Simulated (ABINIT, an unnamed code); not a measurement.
# Do two plane-wave codes agree on AlBO3 (R-3c)?, part 3 of 3

Aim: repeat a many-body step on AlBO3 (R-3c) in a second program.

ABINIT 10.8.3 and the unnamed code; PBEsol and many-body steps on it, plane waves. Known limits of the many-body steps: not at the basis limit.

So far. Step 6 (ABINIT, norm-conserving, contour deformation): Against G0W0 in ABINIT (4×4×4 mesh, 120 bands, screening to 141.5 eV, Godby-Needs plasmon pole), the gap moves by +0.002 eV. Step 7 (unnamed code, norm-conserving, Godby-Needs plasmon pole): Against G0W0 in ABINIT (4×4×4 mesh, 120 bands, screening to 141.5 eV, Godby-Needs plasmon pole), the gap moves by +0.003 eV.

### 8. The unnamed code, PAW, contour deformation

This step: G0W0 on PBEsol, plane waves, PAW.

Contents of input.yaml:

```yaml
crystal:
  lattice:
    - [2.2319, 1.2885880658, 4.5816666667]
    - [-2.2319, 1.2885880658, 4.5816666667]
    - [0.0, -2.5771761316, 4.5816666667]
  atoms:
    - { symbol: Al, position: [0.0, 0.0, 0.0] }
    - { symbol: Al, position: [0.5, 0.5, 0.5] }
    - { symbol: B, position: [0.25, 0.25, 0.25] }
    - { symbol: B, position: [0.75, 0.75, 0.75] }
    - { symbol: O, position: [0.94098, 0.55902, 0.25] }
    - { symbol: O, position: [0.25, 0.94098, 0.55902] }
    - { symbol: O, position: [0.55902, 0.25, 0.94098] }
    - { symbol: O, position: [0.05902, 0.44098, 0.75] }
    - { symbol: O, position: [0.75, 0.05902, 0.44098] }
    - { symbol: O, position: [0.44098, 0.75, 0.05902] }
kpoints:
  mp_grid: { grid: [4, 4, 4] }
hamiltonian:
  xc: pbesol
scf:
  occupations: { method: fixed }
gw:
  n_empty_bands: 96
  ecut_chi: 141.5
  qp_bands: [v2, c2]
  qp_kpoints: [[0.0, 0.0, 0.0], [0.25, 0.25, 0.25]]
  screening: { model: contour_deformation }
```

Started as:

```sh
> dft run input.yaml --threads 8 --pin off --max-ram 18432MiB --backend cpu --events-out ev --progress --plain --runs-dir out
```

Numbers of over 12 decimals in the logs are rounded to 6 here.

The program printed:

```text
[...]
Crystal: 10 atoms, lattice volume = 79.061 Å³
Basis set: ecut = 420 eV, 1539 PW (Γ)
Bands: 34, of which v1, the nominal top of the filled ones, is band 24 counted from 1 (23 counted from 0)
Symmetry: 12 space group operations
[...]
k-points: 13 of 64
[...]
SCF iter   1: F=—  HF=-4732.030170 eV  |F-HF|=—  |Δ(HF+E_count)|=         —  Δρ=1.48e-2  dr2=1.25e-1  ethr=1.77e-3  ⟨swp⟩=5.0  Hψ=1699  notcnv=0  defer=100
[...]
SCF iter   6: F=-4731.992936 eV  HF=-4731.992936 eV  |F-HF|=4.25e-9  |Δ(HF+E_count)|=   6.32e-8  Δρ=3.77e-6  dr2=8.43e-9  ethr=2.08e-10  ⟨swp⟩=12.6  Hψ=2050  notcnv=0
SCF 1 converged in 6 iterations: F = -4731.992936 eV  dr2 = 8.43e-9
[...]
NSCF: frozen V_eff on 13 k-points
G₀W₀ screening: q 1/13
[... further progress lines ...]
[...]
SCF converged after 6 iterations
Free energy (F): -4731.992936 eV
[...]
Internal energy: -4731.992936 eV  (E = F + TS)
E sigma→0 (E₀):  -4731.992936 eV
Fermi energy:    7.248418 eV
[...]
--- Band table (eV; the first three rows and the last of 13) ---
  k-point 0: bands = [... 20 lower, 6.1477, 6.3804, 7.2484, 7.2484, 13.3048, 13.6504, 15.7700, 18.1375, ... 6 higher]
  k-point 1: bands = [... 20 lower, 5.9435, 6.4455, 6.6896, 7.1170, 13.5365, 14.7818, 14.9962, 17.6233, ... 6 higher]
  k-point 2: bands = [... 20 lower, 5.8295, 5.8295, 6.9526, 6.9526, 14.0566, 14.0566, 16.7200, 16.7200, ... 6 higher]
  k-point 12: bands = [... 20 lower, 6.5914, 6.5914, 6.5914, 6.5914, 13.6412, 13.6412, 16.3858, 16.3858, ... 6 higher]
--- G₀W₀: contour deformation, 5 samples at zero and on the imaginary axis and 1 off it, 64 q-points, 96 empty bands' worth ---
[...]
0    23      7.2484   -27.3459     4.9265   -21.4522  0.8031     6.2742     6.2812  root
     0    24      7.2484   -27.3459     4.9265   -21.4522  0.8031     6.2742     6.2812  root
     0    25     13.3048    -7.8653    -4.1023   -13.7555  0.8392    15.1122    15.0927  root
     0    26     13.6504   -11.1208    -3.8439   -16.6624  0.8473    15.3631    15.3481  root
     7    23      7.0492   -27.2096     4.9175   -21.2979  0.8032     6.0475     6.0550  root
     7    24      7.0492   -27.2096     4.9175   -21.2979  0.8032     6.0475     6.0550  root
     7    25     13.0638    -7.2266    -4.2122   -13.1531  0.8464    14.7952    14.7780  root
     7    26     14.7412   -11.6063    -3.9069   -17.3893  0.8371    16.6381    16.6172  root
```

The job ended after 20 s (8 threads of Arm Neoverse V1, shared host; peak memory 0.58 GiB; 1.9 min of CPU time).

Numbers from this step:

* G0W0 gap on the points computed: 8.497 eV
* starting gap on the mesh: 5.815 eV
* Z at the valence top: 0.8031
* Z at the conduction bottom: 0.8464
* k of the valence top: 0, 0, 0
* k of the conduction bottom: 0.25, 0.25, 0.25
* gap by the linearised equation: 8.521 eV

Against G0W0 in ABINIT (4×4×4 mesh, 120 bands, screening to 141.5 eV, contour deformation), the gap moves by +0.073 eV.

### 9. The unnamed code, norm-conserving, contour deformation

This step: G0W0 on PBEsol, plane waves, norm-conserving pseudopotentials.

input.yaml: that of step 8 with these lines changed.

```diff
@@ -20,2 +20,3 @@
   xc: pbesol
+  pseudopotentials: { kind: nc, accuracy: standard }
 scf:
@@ -28 +29,4 @@
   screening: { model: contour_deformation }
+  pair_densities: pseudo
+basis:
+  ecutwfc: 979.61
```

The program printed:

```text
[...]
Crystal: 10 atoms, lattice volume = 79.061 Å³
Basis set: ecut = 979.61 eV, 5519 PW (Γ)
Bands: 34, of which v1, the nominal top of the filled ones, is band 24 counted from 1 (23 counted from 0)
Symmetry: 12 space group operations
[...]
k-points: 13 of 64
[...]
0    25     13.2869    -7.1765    -4.0714   -12.9289  0.8391    14.9850    14.9679  root
     0    26     13.6776    -8.9051    -3.8345   -14.1270  0.8454    15.0748    15.0650  root
     7    23      7.0295   -26.3285     4.9214   -20.3351  0.8041     5.9486     5.9574  root
     7    24      7.0295   -26.3285     4.9214   -20.3351  0.8041     5.9486     5.9574  root
     7    25     13.0564    -6.1338    -4.1864   -11.8692  0.8457    14.6193    14.6054  root
     7    26     14.7509    -9.6914    -3.8920   -15.2110  0.8360    16.3939    16.3784  root
[key lines of the parts left out:]
SCF converged after 8 iterations
Free energy (F): -2992.140217 eV
Fermi energy:    7.228581 eV
```

Elapsed: 30 s, on 8 threads; peak memory 1.1 GiB; 3.3 min of CPU time.

This step gave:

- G0W0 gap on the points computed: 8.421 eV
- starting gap on the mesh: 5.828 eV
- k of the valence top: 0, 0, 0
- k of the conduction bottom: 0.25, 0.25, 0.25
- gap by the linearised equation: 8.443 eV

Against G0W0 in ABINIT (4×4×4 mesh, 120 bands, screening to 141.5 eV, contour deformation), the gap moves by −0.003 eV.

### 10. The runs together

Times are wall times on the hardware named with each run, good to a factor of about two. A run's time includes the screening step that it read.

```csv
run,mesh,bands,screening cutoff (eV),DFT gap (eV),gap on the mesh (eV),direct (eV),ε∞ used,time
"ABINIT, norm-conserving, Godby-Needs plasmon pole",4×4×4,120,141.5,5.828,8.422,8.652,3.04,-
"ABINIT, norm-conserving, contour deformation",4×4×4,120,141.5,5.828,8.424,8.651,3.04,-
"unnamed code, norm-conserving, Godby-Needs plasmon pole",4×4×4,120,141.5,5.828,8.425,-,3.09,25 s
"unnamed code, PAW, contour deformation",4×4×4,120,141.5,5.815,8.497,-,3.12,20 s
"unnamed code, norm-conserving, contour deformation",4×4×4,120,141.5,5.828,8.421,-,3.09,30 s
```

### 11. What came out

```yaml
abinit_norm_conserving_godby_needs_plasmon_pole: 8.422 eV
abinit_norm_conserving_contour_deformation: 8.424 eV
dft_norm_conserving_godby_needs_plasmon_pole: 8.425 eV
dft_paw_contour_deformation: 8.497 eV
dft_norm_conserving_contour_deformation: 8.421 eV
known_limits: not at the basis limit
```

unnamed code, norm-conserving, Godby-Needs plasmon pole lies +0.003 eV from ABINIT, norm-conserving, Godby-Needs plasmon pole; the starts differ by +0.000 eV and the shifts by +0.003 eV. The unnamed code solves the quasiparticle equation for its root while ABINIT linearises it; linearised, the unnamed code gives 8.439 eV, +0.017 eV from ABINIT. The unnamed code, PAW, contour deformation lies +0.073 eV from ABINIT, norm-conserving, contour deformation; the starts differ by −0.012 eV and the shifts by +0.085 eV. The unnamed code solves the quasiparticle equation for its root while ABINIT linearises it; linearised, the unnamed code gives 8.521 eV, +0.097 eV from ABINIT. The unnamed code, norm-conserving, contour deformation lies −0.003 eV from ABINIT, norm-conserving, contour deformation; the starts differ by +0.000 eV and the shifts by −0.003 eV. The unnamed code solves the quasiparticle equation for its root while ABINIT linearises it; linearised, the unnamed code gives 8.443 eV, +0.019 eV from ABINIT. Rows with PAW differ in potentials and in the treatment of core-valence exchange; only pairs with norm-conserving files and the same frequency model test the programs themselves. The unnamed code builds its density on the GW mesh itself and its time holds the whole chain; ABINIT read a density from a denser mesh. Bands and cutoff are finite, so the gap is not at the basis limit. The miss can reach some tenths of an eV and take either sign; the mesh is an error of its own. In the G0W0 runs levels were corrected at 2 k points alone, so a gap called «on the mesh» is the least over those, and an edge elsewhere would be missed.

[Paths, hosts, dates, memory and timing lines, banners, echoed tables and standing remarks are left out of the program output.]

[Logs are printed without paths, hosts, clocks, repeated set-up lines and the standing remarks that a program may print on its own settings, such as how far it seeks lower states.]

[Runs of the session that timed out or met a known fault of the program may be left out.]

[Hosts, paths, dates, database ids (printed as entryN), source tags and the programs' standing remarks are cut or masked in the printed files.]

[G0W0 gaps are taken among the corrected bands and points alone; a level outside them can change the order at an edge.]

[Where the unnamed code stands beside ABINIT at settings called matched, ABINIT's density can come from a denser mesh and the files from another edition; pairs whose starting gaps differed by over 0.03 eV were left out, so agreement reads better than it is.]
